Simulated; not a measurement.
# The (100) face of fcc Pb (6-atom slab): surface electronic structure, part 2 of 2

How far below the vacuum do the levels of the (100) face of fcc Pb (6-atom slab) lie, and where along the normal do they sit? Spin–orbit coupling is left out of the bands unless a step names it.

DFT, PBEsol, plane-wave PAW, default files, scalar-relativistic.

So far, work function, upper face (eV): step 2 (relaxing the atoms) 3.84.

### Step 3. Bands by layer

The main run: bands along the zone's path, each state's share in the top and middle regions, the DOS and the planar potential.

The input, input.yaml:

```yaml
crystal:
  lattice:
    - [3.5002068511, 0.0, 0.0]
    - [-3.5002068511, 3.5002068511, 0.0]
    - [0.0, 0.0, 26.3751]
  atoms:
    - { symbol: Pb, position: [1.0, 1.0, 0.72813895] }
    - { symbol: Pb, position: [1.0, 0.5, 0.6427229822] }
    - { symbol: Pb, position: [1.0, 1.0, 0.546919633] }
    - { symbol: Pb, position: [1.0, 0.5, 0.453080367] }
    - { symbol: Pb, position: [1.0, 1.0, 0.3572770178] }
    - { symbol: Pb, position: [1.0, 0.5, 0.27186105] }
kpoints:
  mp_grid: { grid: [16, 16, 1] }
scf:
  occupations: { method: fermi_dirac, width: 0.05 }
  n_extra_bands: 11
hamiltonian:
  xc: pbesol
  pseudopotentials: { kind: paw }
output:
  forces: true
  write_potential: true
  volumetric_format: []
  efg: { contact_densities: true }
  dos:
    projected: true
    de: 0.05
    e_range: [-30, 12]
    method: { smearing: { sigma: 0.15, scheme: gaussian } }
  eigenstates:
    kpoints:
      - [0.5, 0.0, 0.0]
      - [0.45833333, 0.0, 0.0]
      - [0.41666667, 0.0, 0.0]
      - [0.375, 0.0, 0.0]
      - [0.33333333, 0.0, 0.0]
      - [0.29166667, 0.0, 0.0]
      # [... 29 more points ...]
      - [0.05555556, 0.05555556, 0.0]
      - [0.02777778, 0.02777778, 0.0]
    e_range: [-8.0, 4.0]
    unfold:
      supercell_matrix: [[1, 0, 0], [0, 1, 0], [0, 0, 1]]
      layers:
        axis: 3
        edges: [0.120203, 0.405179, 0.405279, 0.594721, 0.594821, 0.879796]
```

Started as:

```bash
> dft run input.yaml --threads 4 --pin off --max-ram 10240MiB --backend cpu --events-out ev --progress --plain --runs-dir out
```

Numbers of over 12 decimals in the logs are rounded to 6 here.

What it wrote:

```text
[...]
Pb: output.efg is read without spin–orbit coupling, which moves field gradients at and beside such atoms by some per cent and up to a factor of two; PAW files take it under magnetization.noncollinear and magnetization.spin_orbit
[...]
Crystal: 6 atoms, lattice volume = 323.133 Å³
Basis set: ecut = 420 eV, 6293 PW (Γ), exchange–correlation on 48×72×360 points (8 copies of the dense FFT grid, shifted against one another)
Bands: 53, of which v1, the nominal top of the filled ones, is band 42 counted from 1 (41 counted from 0)
Symmetry: 16 space group operations
[...]
k-points: 45 of 256
[...]
SCF iter   1: F=—  HF=-70529.046240 eV  |F-HF|=—  |Δ(HF+E_count)|=         —  Δρ=1.78e-3  dr2=6.20e-2  ethr=1.77e-3  ⟨swp⟩=8.4  Hψ=10645  notcnv=0  defer=15
[...]
SCF iter   6: F=-70529.040823 eV  HF=-70529.040823 eV  |F-HF|=9.40e-9  |Δ(HF+E_count)|=   2.30e-8  Δρ=4.17e-6  dr2=8.49e-8  ethr=1.19e-10  ⟨swp⟩=16.2  Hψ=24121  notcnv=0
SCF 1 converged in 6 iterations: F = -70529.040823 eV  dr2 = 8.49e-8
[...]
NSCF: frozen V_eff on 37 k-points
[...]
SCF converged after 6 iterations
Free energy (F): -70529.040823 eV
[...]
Internal energy: -70529.021433 eV  (E = F + TS)
E sigma→0 (E₀):  -70529.031128 eV
Entropy (-TS):   -0.019390 eV (-3.232 meV/atom)
Fermi energy:    4.427600 eV
[...]
--- Forces (eV/Å), atoms counted from 1 ---
  atom   1  Pb     0.00000000     0.00000000     0.02780598
  atom   2  Pb    -0.00000000     0.00000000    -0.03196077
  atom   3  Pb     0.00000000     0.00000000    -0.11213399
  atom   4  Pb     0.00000000     0.00000000     0.11213399
  atom   5  Pb    -0.00000000     0.00000000     0.03196077
  atom   6  Pb     0.00000000     0.00000000    -0.02780598
  max |Σ_I F_I| component: 2.02e-28 eV/Å
--- PAW observables at the nuclei: V_zz in 10²¹ V/m², potentials from the cell's mean, atoms counted from 1 ---
  atom   1  Pb V_zz =    +1.567583   η = 0.0000   by run symmetry: allowed
            electrostatic potential = -17473.496888 V   contact ρ = 16511716.836696 e/Å³
  atom   2  Pb V_zz =    -4.274058   η = 0.0000   by run symmetry: allowed
            electrostatic potential = -17473.597098 V   contact ρ = 16511731.257298 e/Å³
  atom   3  Pb V_zz =    +0.769538   η = 0.0000   by run symmetry: allowed
            electrostatic potential = -17473.500601 V   contact ρ = 16511747.525961 e/Å³
  atom   4  Pb V_zz =    +0.769538   η = 0.0000   by run symmetry: allowed
            electrostatic potential = -17473.500601 V   contact ρ = 16511747.525961 e/Å³
  atom   5  Pb V_zz =    -4.274058   η = 0.0000   by run symmetry: allowed
            electrostatic potential = -17473.597098 V   contact ρ = 16511731.257298 e/Å³
  atom   6  Pb V_zz =    +1.567583   η = 0.0000   by run symmetry: allowed
            electrostatic potential = -17473.496888 V   contact ρ = 16511716.836696 e/Å³
--- Band table (eV; the first three rows and the last of 45) ---
  k-point 0: bands = [... 38 lower, 4.7540, 6.5113, 6.5321, 6.5321, 6.9097, 6.9097, 7.7092, 7.7882, ... 7 higher]
  k-point 1: bands = [... 38 lower, 4.6251, 5.9565, 6.2575, 6.5837, 6.5913, 6.9665, 7.5460, 7.6575, ... 7 higher]
  k-point 2: bands = [... 38 lower, 4.1384, 4.9571, 5.4597, 6.0513, 6.7651, 6.7674, 7.1352, 7.6597, ... 7 higher]
  k-point 44: bands = [... 38 lower, 1.5983, 1.5983, 2.4622, 2.4622, 3.8436, 3.8436, 4.8732, 4.8732, ... 7 higher]
```

Wall time 14 s (4 threads of Intel Xeon Platinum 8488C (Sapphire Rapids), shared host); peak memory 1.2 GiB.

Numbers from this step:

| Item | Value |
| --- | --- |
| free energy | -70529.0408 eV |
| energy at zero smearing | -70529.0311 eV |
| smearing term TS | 0.01939 eV |
| Fermi energy | 4.428 eV |
| zero of energy | Fermi level |
| share of occupied states in no projected shell | 0.0028 of the occupied states in the window |
| DOS at the Fermi level | 2.346 states/eV/cell |
| work function, upper face | 3.834 eV |
| work function, lower face | 3.834 eV |

A(k,E), total over k along the path and E. Zero: Fermi level.

Values in eV⁻¹, 12 rows by 16 columns, each cell a mean:
```
4.6 1.6 2.1 3.0 1.2 1.0 1.3 1.3 1.3 2.0 3.9 2.5 2.2 1.2 1.0 1.3
3.7 1.8 1.9 1.3 1.1 1.3 1.0 1.1 2.0 2.7 1.9 1.7 1.2 1.1 1.3 1.0
2.1 2.3 2.3 0.9 0.7 1.4 0.2 0.1 2.2 2.4 0.5 1.9 1.0 0.7 1.4 0.2
1.4 3.7 3.4 1.0 0.7 1.0 1.2 0.6 1.7 2.7 0.9 1.6 1.0 0.7 1.0 1.2
3.3 4.0 1.9 0.4 0.5 2.0 1.2 1.8 1.5 2.4 1.5 2.1 0.6 0.5 2.0 1.2
2.8 1.2 0.1 1.2 1.2 1.9 1.7 1.5 2.8 2.8 2.8 1.5 1.1 1.2 1.9 1.7
1.6 0.1 0.0 0.0 0.1 0.3 2.0 1.9 1.0 0.1 1.9 0.1 0.0 0.1 0.3 2.0
0.1 0.0 0.0 0.0 0.0 0.0 1.3 1.6 0.1 0.0 0.1 0.0 0.0 0.0 0.0 1.3
0.1 0.0 0.0 0.0 0.0 0.0 0.0 0.0 0.0 0.0 0.0 0.0 0.0 0.0 0.0 0.0
0.1 0.1 0.0 0.0 0.0 0.0 0.0 0.0 0.0 0.0 0.0 0.0 0.0 0.0 0.0 0.0
5.4 2.0 1.0 0.3 0.1 0.2 0.0 0.0 0.6 1.4 0.1 0.5 0.3 0.1 0.2 0.0
1.7 1.9 1.2 1.1 1.1 1.7 0.7 0.1 2.6 2.7 3.0 1.8 1.1 1.1 1.7 0.7
```
Columns: k along the path (Å⁻¹) from 0 to 5.07 (not evenly spaced); rows upwards: E (eV) from -7.7 to 1.71.

A(k,E), top over k along the path and E. Zero: Fermi level.

Values in eV⁻¹, 12 rows by 16 columns, each cell a mean:
```
1.51 0.64 0.59 1.00 0.41 0.35 0.45 0.44 0.49 0.77 1.37 0.98 0.72 0.41 0.35 0.45
1.30 0.60 0.63 0.47 0.40 0.41 0.33 0.36 0.68 0.85 0.60 0.57 0.41 0.40 0.41 0.33
0.64 0.74 0.83 0.36 0.25 0.50 0.05 0.02 0.69 0.79 0.17 0.60 0.42 0.25 0.50 0.05
0.41 1.38 1.28 0.38 0.27 0.38 0.40 0.20 0.66 0.98 0.32 0.62 0.41 0.27 0.38 0.40
0.96 1.19 0.51 0.15 0.21 0.69 0.38 0.57 0.53 0.81 0.50 0.67 0.22 0.21 0.69 0.38
1.08 0.39 0.03 0.35 0.34 0.57 0.67 0.64 0.94 0.84 1.07 0.46 0.33 0.34 0.57 0.67
0.45 0.02 0.01 0.01 0.02 0.11 0.67 0.67 0.29 0.04 0.49 0.03 0.01 0.02 0.11 0.67
0.02 0.01 0.01 0.01 0.01 0.01 0.33 0.39 0.02 0.01 0.02 0.01 0.01 0.01 0.01 0.33
0.02 0.01 0.01 0.00 0.00 0.01 0.01 0.01 0.01 0.01 0.01 0.01 0.00 0.00 0.01 0.01
0.04 0.02 0.01 0.01 0.01 0.01 0.01 0.01 0.01 0.02 0.01 0.01 0.01 0.01 0.01 0.01
1.81 0.72 0.31 0.08 0.04 0.08 0.01 0.01 0.20 0.50 0.03 0.16 0.08 0.04 0.08 0.01
0.56 0.56 0.51 0.33 0.33 0.61 0.27 0.03 0.93 0.85 1.03 0.69 0.34 0.33 0.61 0.27
```
Columns: k along the path (Å⁻¹) from 0 to 5.07 (not evenly spaced); rows upwards: E (eV) from -7.7 to 1.71.

A(k,E), middle over k along the path and E. Zero: Fermi level.

Ten even steps from '0' (0.00 eV⁻¹) to '9' (3.50 eV⁻¹), each cell a mean:
```
450002501000001000121121010000
221225101111130110551112011112
421221000100002122122110001000
312111011211000212301120102110
013211000010000142000101000100
420220000001000113002200000010
113210000001101013110000000110
035441100110121112120111001101
553421000010221013000110000102
021001100221000244212321002210
221000122012000210312101210220
410000000001001200142000000010
000000000003213100000000000031
000000000000451000000000000004
000000000000000000000000000000
000000000000000000000000000000
000000000000000000000000000000
000000000000000000000000000000
000000000000000000000000000000
952210000000000012000000000000
232001212220000112102222122200
022100000001000222541000000010
```
Columns: k along the path (Å⁻¹) from 0 to 5.07 (not evenly spaced); rows upwards: E (eV) from -7.7 to 1.71.

Peaks of A(k,E) at the labelled points: for each region the eleven nearest the zero at most, each over 6 % of that point's highest, and the highest may be left out; weight and spread sum the levels within three half widths or 0.3 eV, so near peaks share levels. Peaks of the spectral function, the first 40 of 77 rows:

| point | weight on | E (eV) | A (1/eV) | weight near the peak | rms spread of levels (eV) |
| --- | --- | --- | --- | --- | --- |
| (½,0) | total | -6.7 | 22.94 | 6 | 0.06 |
| (½,0) | total | -6.6 | 16.91 | 6 | 0.06 |
| (½,0) | total | -3.22 | 12.74 | 2 | 0 |
| (½,0) | total | -2.82 | 12.58 | 2 | 0 |
| (½,0) | total | -1.96 | 12.69 | 2 | 0 |
| (½,0) | total | -0.58 | 12.75 | 2 | 0 |
| (½,0) | total | 0.44 | 13.03 | 2 | 0 |
| (½,0) | total | 0.76 | 13.35 | 2 | 0 |
| (½,0) | total | 1.08 | 13.09 | 2 | 0 |
| (½,0) | total | 1.66 | 12.88 | 2 | 0 |
| (½,0) | top | -6.7 | 6.916 | 2.001 | 0.061 |
| (½,0) | top | -6.6 | 6.84 | 2.001 | 0.061 |
| (½,0) | top | -3.22 | 3.464 | 0.538 | 0 |
| (½,0) | top | -2.82 | 5.589 | 0.896 | 0 |
| (½,0) | top | -1.96 | 3.473 | 0.546 | 0 |
| (½,0) | top | -0.58 | 3.461 | 0.542 | 0 |
| (½,0) | top | 0.44 | 3.221 | 0.483 | 0 |
| (½,0) | top | 0.76 | 5.777 | 0.878 | 0 |
| (½,0) | top | 1.08 | 5.185 | 0.794 | 0 |
| (½,0) | top | 1.66 | 3.83 | 0.593 | 0 |
| (½,0) | middle | -6.72 | 9.685 | 1.996 | 0.044 |
| (½,0) | middle | -3.22 | 5.808 | 0.924 | 0 |
| (½,0) | middle | -2.82 | 1.398 | 0.207 | 0 |
| (½,0) | middle | -1.96 | 5.738 | 0.907 | 0 |
| (½,0) | middle | -0.58 | 5.818 | 0.915 | 0 |
| (½,0) | middle | 0.44 | 6.574 | 1.033 | 0 |
| (½,0) | middle | 0.76 | 1.79 | 0.243 | 0 |
| (½,0) | middle | 1.08 | 2.713 | 0.411 | 0 |
| (½,0) | middle | 1.66 | 5.22 | 0.815 | 0 |
| Γ | total | -7.12 | 6.285 | 1 | 0 |
| Γ | total | -2.76 | 6.306 | 1 | 0 |
| Γ | total | -1.38 | 6.339 | 1 | 0 |
| Γ | total | 0.32 | 6.299 | 1 | 0 |
| Γ | top | -7.12 | 1.918 | 0.305 | 0 |
| Γ | top | -2.76 | 1.85 | 0.293 | 0 |
| Γ | top | -1.38 | 2.657 | 0.419 | 0 |
| Γ | top | 0.32 | 2.215 | 0.352 | 0 |
| Γ | middle | -7.12 | 2.449 | 0.39 | 0 |
| Γ | middle | -2.76 | 2.601 | 0.413 | 0 |
| Γ | middle | -1.38 | 1.018 | 0.16 | 0 |

The DOS has structure finer than the step of the table below, so its rows give means over 1 eV, whole bins alone (the curve runs from -19.1 to 1.57 eV). Peaks (eV: height): total -16.9: 132; Pb 6p -2.5: 4.68, -0.9: 3.33, 0.4: 3.87, 1.1: 5.21; Pb 6s -7.5: 3.86, -7.0: 4.45, -1.6: 0.656; Pb 5d -16.9: 131.

Table of DOS by E, zero at the Fermi level; means over each step; values in states/eV/cell:

| E (eV) | total | Pb 6p | Pb 6s | Pb 5d |
| --- | --- | --- | --- | --- |
| -18 | 0.0125 | 2.4e-5 | 1.0e-5 | 0.0124 |
| -17 | 59.7 | 0.124 | 0.0430 | 59.5 |
| -16 | 0.296 | 3.0e-4 | 3.4e-5 | 0.296 |
| -15 | 0 | 0 | 0 | 0 |
| -14 | 0 | 0 | 0 | 0 |
| -13 | 0 | 0 | 0 | 0 |
| -12 | 0.129 | 0.0177 | 0.112 | 0 |
| -11 | 1.04 | 0.282 | 0.752 | 0.00189 |
| -10 | 1.54 | 0.478 | 1.05 | 0.00675 |
| -9 | 2.25 | 0.603 | 1.63 | 0.0140 |
| -8 | 3.65 | 0.578 | 3.04 | 0.0242 |
| -7 | 3.37 | 0.238 | 3.11 | 0.0131 |
| -6 | 0.0184 | 2.0e-4 | 0.0181 | 0 |
| -5 | 0 | 0 | 0 | 0 |
| -4 | 0.505 | 0.476 | 0.0186 | 0.00119 |
| -3 | 2.68 | 2.46 | 0.173 | 0.0112 |
| -2 | 4.19 | 3.67 | 0.439 | 0.0190 |
| -1 | 3.06 | 2.59 | 0.405 | 0.0124 |
| 0 | 3.25 | 2.83 | 0.332 | 0.0146 |
| 1 | 3.97 | 3.55 | 0.283 | 0.0157 |

Simulated valence spectra by photon energy, shown to 13 eV, since a deeper line would dwarf them at some energies; the 100 % can be that line's tail at the edge; this run's widths, added to any smearing of the DOS itself: Gaussian 0.3 eV, Lorentzian 0.1 eV plus 0.03 an eV of depth. The intensity by binding energy, zero at the Fermi level; values in % of the maximum within 13 eV:

| binding energy (eV) | 21.2 eV | 100 eV | 1486.7 eV | 9251.7 eV |
| --- | --- | --- | --- | --- |
| -1 | 1.29 | 5.62 | 4.32 | 2.05 |
| 0 | 33.3 | 23.8 | 26.1 | 22.5 |
| 1 | 76.2 | 48.8 | 57.0 | 52.1 |
| 2 | 84.9 | 51.3 | 63.5 | 57.5 |
| 3 | 54.7 | 35.1 | 42.0 | 36.5 |
| 4 | 12.1 | 15.1 | 14.9 | 10.4 |
| 5 | 1.89 | 12.5 | 10.1 | 5.19 |
| 6 | 2.97 | 16.6 | 15.5 | 10.2 |
| 7 | 31.5 | 57.8 | 93.4 | 95.8 |
| 8 | 36.0 | 64.4 | 94.5 | 92.6 |
| 9 | 26.1 | 52.0 | 66.1 | 58.5 |
| 10 | 18.8 | 50.6 | 54.8 | 42.5 |
| 11 | 9.83 | 55.8 | 51.5 | 33.1 |
| 12 | - | 67.0 | 48.6 | 19.4 |

Maxima picked by a test of local sharpness, so broad peaks and shoulders can be missing; peaks within 0.45 eV of a curve's cut are left out. Valence peaks, by row:

| photon energy (eV) | binding energy (eV) | height (% of the maximum within 13 eV) | main shell | its share (%) |
| --- | --- | --- | --- | --- |
| 21.2 | 7.7 | 37.53 | Pb 6s | 66.4 |
| 21.2 | 2.4 | 100 | Pb 6p | 96.97 |
| 21.2 | 1.7 | 84.89 | Pb 6p | 95.51 |
| 21.2 | 1 | 76.74 | Pb 6p | 95.42 |
| 21.2 | 0.35 | 70.99 | Pb 6p | 95.91 |
| 100 | 16.95 | 12933 | Pb 5d | 99.99 |
| 100 | 7.7 | 66.67 | Pb 6s | 55.91 |
| 100 | 2.4 | 58.5 | Pb 6p | 70.72 |
| 100 | 1.65 | 52.82 | Pb 6p | 70.53 |
| 100 | 1 | 49.13 | Pb 6p | 70.66 |
| 100 | 0.35 | 44.81 | Pb 6p | 70.99 |
| 1487 | 16.95 | 8788 | Pb 5d | 99.97 |
| 1487 | 7.6 | 100 | Pb 6s | 77.17 |
| 1487 | 2.4 | 73.13 | Pb 6p | 75.23 |
| 1487 | 1.7 | 64.2 | Pb 6p | 69.5 |
| 1487 | 1 | 57.45 | Pb 6p | 68.83 |
| 1487 | 0.35 | 52.8 | Pb 6p | 70.31 |
| 9252 | 16.95 | 2840 | Pb 5d | 99.91 |
| 9252 | 7.55 | 100 | Pb 6s | 88.6 |
| 9252 | 7.15 | 99.83 | Pb 6s | 91.1 |
| 9252 | 2.4 | 66.32 | Pb 6p | 79.53 |
| 9252 | 1.65 | 58.99 | Pb 6p | 71.35 |
| 9252 | 1 | 52.48 | Pb 6p | 71.1 |
| 9252 | 0.35 | 48.04 | Pb 6p | 73.19 |

The planar mean, electrostatic potential oscillates, so the rows of the table below give means over windows of 2.42 Å about each position, cut where the curve ends. Its maxima inside the range that stand out by 2 % of the span (Å: eV): 8.4: -1.19, 10.7: 0.341, 13.2: 0.0786, 15.7: 0.341, 18.0: -1.19. Its minima: 7.2: -9.73, 9.4: -9.76, 12.0: -9.77, 14.4: -9.77, 17.0: -9.76, 19.2: -9.73.

From the Fermi level. Planar mean, electrostatic potential against z; means over each step:

z (Å), planar mean, electrostatic potential (eV) and a bar from the least value:
```
     1.21       3.83 ##############################
     3.63       3.81 ##############################
     6.05      -1.47 ###############
     8.47      -6.49 
    10.89      -5.06 ####
    13.31      -5.35 ###
    15.73      -5.04 ####
    18.15      -6.50 
    20.57      -0.12 ###################
    22.99       3.82 ##############################
    25.41       3.83 ##############################
```

Sums over each group's atoms; left-over states aren't shared out by site. Site centres, by row:

| group | element | shell | occupied states | centre of occupied part (eV) | centre up to the window's top (eV) |
| --- | --- | --- | --- | --- | --- |
| layer 1 | Pb | 6s | 1.833 | -7.698 | -7.423 |
| layer 1 | Pb | 6p | 2.136 | -2.761 | -1.459 |
| layer 1 | Pb | 5d | 9.991 | -16.92 | -16.91 |
| layer 2 | Pb | 6s | 1.816 | -7.539 | -7.126 |
| layer 2 | Pb | 6p | 2.158 | -3.546 | -2.461 |
| layer 2 | Pb | 5d | 9.988 | -16.87 | -16.86 |
| layer 3 | Pb | 6s | 1.835 | -7.595 | -7.262 |
| layer 3 | Pb | 6p | 2.136 | -3.314 | -2.069 |
| layer 3 | Pb | 5d | 9.99 | -16.93 | -16.93 |
| middle | Pb | 6s | 1.835 | -7.595 | -7.262 |
| middle | Pb | 6p | 2.136 | -3.314 | -2.069 |
| middle | Pb | 5d | 9.99 | -16.93 | -16.93 |
| other layers | Pb | 6s | 3.649 | -7.619 | -7.274 |
| other layers | Pb | 6p | 4.294 | -3.155 | -1.921 |
| other layers | Pb | 5d | 19.98 | -16.89 | -16.88 |

Recipe: projected DOS times atomic cross section and asymmetry factor (linear light, 54.7° from the polarisation), occupied states only, Fermi edge at 77 K, a Lorentzian width of 0.1 eV growing by 0.03 eV per eV of binding energy, and a resolution of 0.3 eV. Each atom is damped by exp[−depth/(λ cos θ)], θ = 60° from the normal, λ from the universal curve. Curves are cut 10 eV under the photon energy, above any shell that the free atom's threshold puts out of reach, or at the lower edge of the window: 11.2 eV at 21.2 eV, 19.1 eV at 100 eV, 19.1 eV at 1486.7 eV and 19.1 eV at 9251.7 eV. Matrix elements of the solid and inelastic losses aren't modelled, nor non-dipole terms, which matter above 3 keV.

Share of each shell in the spectrum's area (%), by photon energy:

| shell | 21.2 eV | 100 eV | 1486.7 eV | 9251.7 eV |
| --- | --- | --- | --- | --- |
| Pb 6s | 20.8 | 0.8 | 2.3 | 7.6 |
| Pb 6p | 79.2 | 0.9 | 1.6 | 4.3 |
| Pb 5d | 0.0 | 98.4 | 96.1 | 88.1 |

Regions along c: top from 15.7 to 23.2 Å, middle from 10.7 to 15.7 Å.

States with weight above 0.08 nearest the zero at (½,0) of the zone, within the window kept, -8.0 to 1.8 eV (levels that the program groups as degenerate share a row):

| E (eV) | weight, total | weight, top | weight, middle |
| --- | --- | --- | --- |
| -6.69 | 2.00 | 0.63 | 0.75 |
| -6.59 | 2.00 | 0.89 | 0.22 |
| -3.21 | 2.00 | 0.54 | 0.92 |
| -2.83 | 2.00 | 0.90 | 0.21 |
| -1.97 | 2.00 | 0.55 | 0.91 |
| -0.58 | 2.00 | 0.54 | 0.92 |
| 0.45 | 2.00 | 0.48 | 1.03 |
| 0.76 | 2.00 | 0.88 | 0.24 |
| 1.08 | 2.00 | 0.79 | 0.41 |
| 1.66 | 2.00 | 0.59 | 0.81 |

States with weight above 0.08 nearest the zero at Γ of the zone, within the window kept, -8.0 to 1.8 eV (levels that the program groups as degenerate share a row):

| E (eV) | weight, total | weight, top | weight, middle |
| --- | --- | --- | --- |
| -7.13 | 1.00 | 0.30 | 0.39 |
| -2.75 | 1.00 | 0.29 | 0.41 |
| -1.38 | 1.00 | 0.42 | 0.16 |
| 0.33 | 1.00 | 0.35 | 0.29 |

States with weight above 0.08 nearest the zero at (0,½) of the zone, within the window kept, -8.0 to 1.8 eV (levels that the program groups as degenerate share a row):

| E (eV) | weight, total | weight, top | weight, middle |
| --- | --- | --- | --- |
| -3.93 | 2.00 | 0.49 | 1.01 |
| -2.97 | 2.00 | 0.88 | 0.24 |
| -1.69 | 2.00 | 0.61 | 0.77 |
| 1.01 | 2.00 | 0.64 | 0.72 |

States with weight above 0.08 nearest the zero at (½,½) of the zone, within the window kept, -8.0 to 1.8 eV (levels that the program groups as degenerate share a row):

| E (eV) | weight, total | weight, top | weight, middle |
| --- | --- | --- | --- |
| -3.93 | 2.00 | 0.49 | 1.01 |
| -2.97 | 2.00 | 0.88 | 0.24 |
| -1.69 | 2.00 | 0.61 | 0.77 |
| 1.01 | 2.00 | 0.64 | 0.72 |

The largest force component on a free atom is 0.032 eV/Å, a little over the usual target of 0.03 eV/Å. At the Fermi level the DOS is 2.35 states/eV a cell, and on the broadened curves Pb 6p holds 89 % of the total there.

### Step 4. Summary of results

- work function: 3.83 eV

The Fermi level of the (100) face of fcc Pb (6-atom slab) lies 3.83 eV below the vacuum. No level with weight over 0.3 between −3.0 and 1.8 eV at the labelled points has over 36 % of its weight in the top region and under 6 % in the middle, the test used here for a surface state; levels near these limits can still be surface states of a thicker slab. At 21.2 eV the valence spectrum has its highest listed peaks within 10.8 eV at 0.3 eV (Pb 6p), 1.0 eV (Pb 6p), 1.7 eV (Pb 6p), 2.4 eV (Pb 6p) and 7.7 eV (Pb 6s). At 1486.7 eV the valence spectrum has its highest listed peaks within 13 eV at 0.3 eV (Pb 6p), 1.0 eV (Pb 6p), 1.7 eV (Pb 6p), 2.4 eV (Pb 6p) and 7.6 eV (Pb 6s), and the deeper Pb 5d line at 16.9 eV is higher still (without the spin–orbit splitting that a measurement shows). The shell named is the one with most of the intensity, cross sections included, not always the one with most states there. Semilocal functionals put filled localised shells such as Pb 5d too near the top of the filled states. Small or evenly spaced maxima in the DOS and spectra can be ripples of the k-mesh or the slab's few quantum-well levels. Spin–orbit coupling is left out, which matters for the heavy atoms here. The slab's own atoms span 12.0 Å, so bulk bands appear as a few quantum-well levels, and states of the two faces can mix.

[Logs are printed without paths, hosts, clocks, repeated set-up lines and the standing remarks that a program may print on its own settings, such as how far it seeks lower states.]

[Hosts, paths, dates, database ids (printed as entryN), source tags and the programs' standing remarks are cut or masked in the printed files.]

[Maps of the electrostatic potential energy from the program leave out the sawtooth potential of an applied field or a dipole correction, so their vacuum need not be flat; work functions include it.]
